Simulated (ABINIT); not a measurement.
Planning a run of ABINIT 10.8.3.22 (patched build) on WN2 (P-6m2). The input:

```
acell 3*1.0 Angstrom
rprim 
  2.916411721865 -0.000000000017 0.000000000000
  -1.458205860918 2.525686639039 0.000000000000
  0.000000000000 0.000000000000 3.901108730000
ntypat 2
znucl 74 7
natom 3
typat 1 2 2
xred 
  0.666666666667 0.333333333333 0.500000000000
  0.000000000000 -0.000000000000 0.818249040000
  0.000000000000 -0.000000000000 0.181750960000
pp_dirpath "pseudos"
pseudos "W.upf, N.upf"
ecut 36
ngkpt 3 3 4
nshiftk 1
shiftk 0 0 0
kptopt 1
chksymbreak 0
iscf -2
irdden 1
istwfk *1
nband 105
nbdbuf 8
tolwfr 1e-09
nstep 60
prtvol 0
indata_prefix "in"
outdata_prefix "out"
tmpdata_prefix "tmp"
```

```sh
abinit run.abi > log
```

Question: Estimate wall time and host memory on 1 MPI rank of Arm Neoverse V1, shared host.

It took 52 s; on shared hardware allow 26 s to 1.7 min. Peak host memory was 0.09 GiB.

[Paths, hosts, dates, memory and timing lines, banners, echoed tables and standing remarks are left out of the program output.]

[Logs are printed without paths, hosts, clocks, repeated set-up lines and the standing remarks that a program may print on its own settings, such as how far it seeks lower states.]

[Runs of the session that timed out or met a known fault of the program may be left out.]

[Hosts, paths, dates, database ids (printed as entryN), source tags and the programs' standing remarks are cut or masked in the printed files.]

[G0W0 gaps are taken among the corrected bands and points alone; a level outside them can change the order at an edge.]

[Where the unnamed code stands beside ABINIT at settings called matched, ABINIT's density can come from a denser mesh and the files from another edition; pairs whose starting gaps differed by over 0.03 eV were left out, so agreement reads better than it is.]
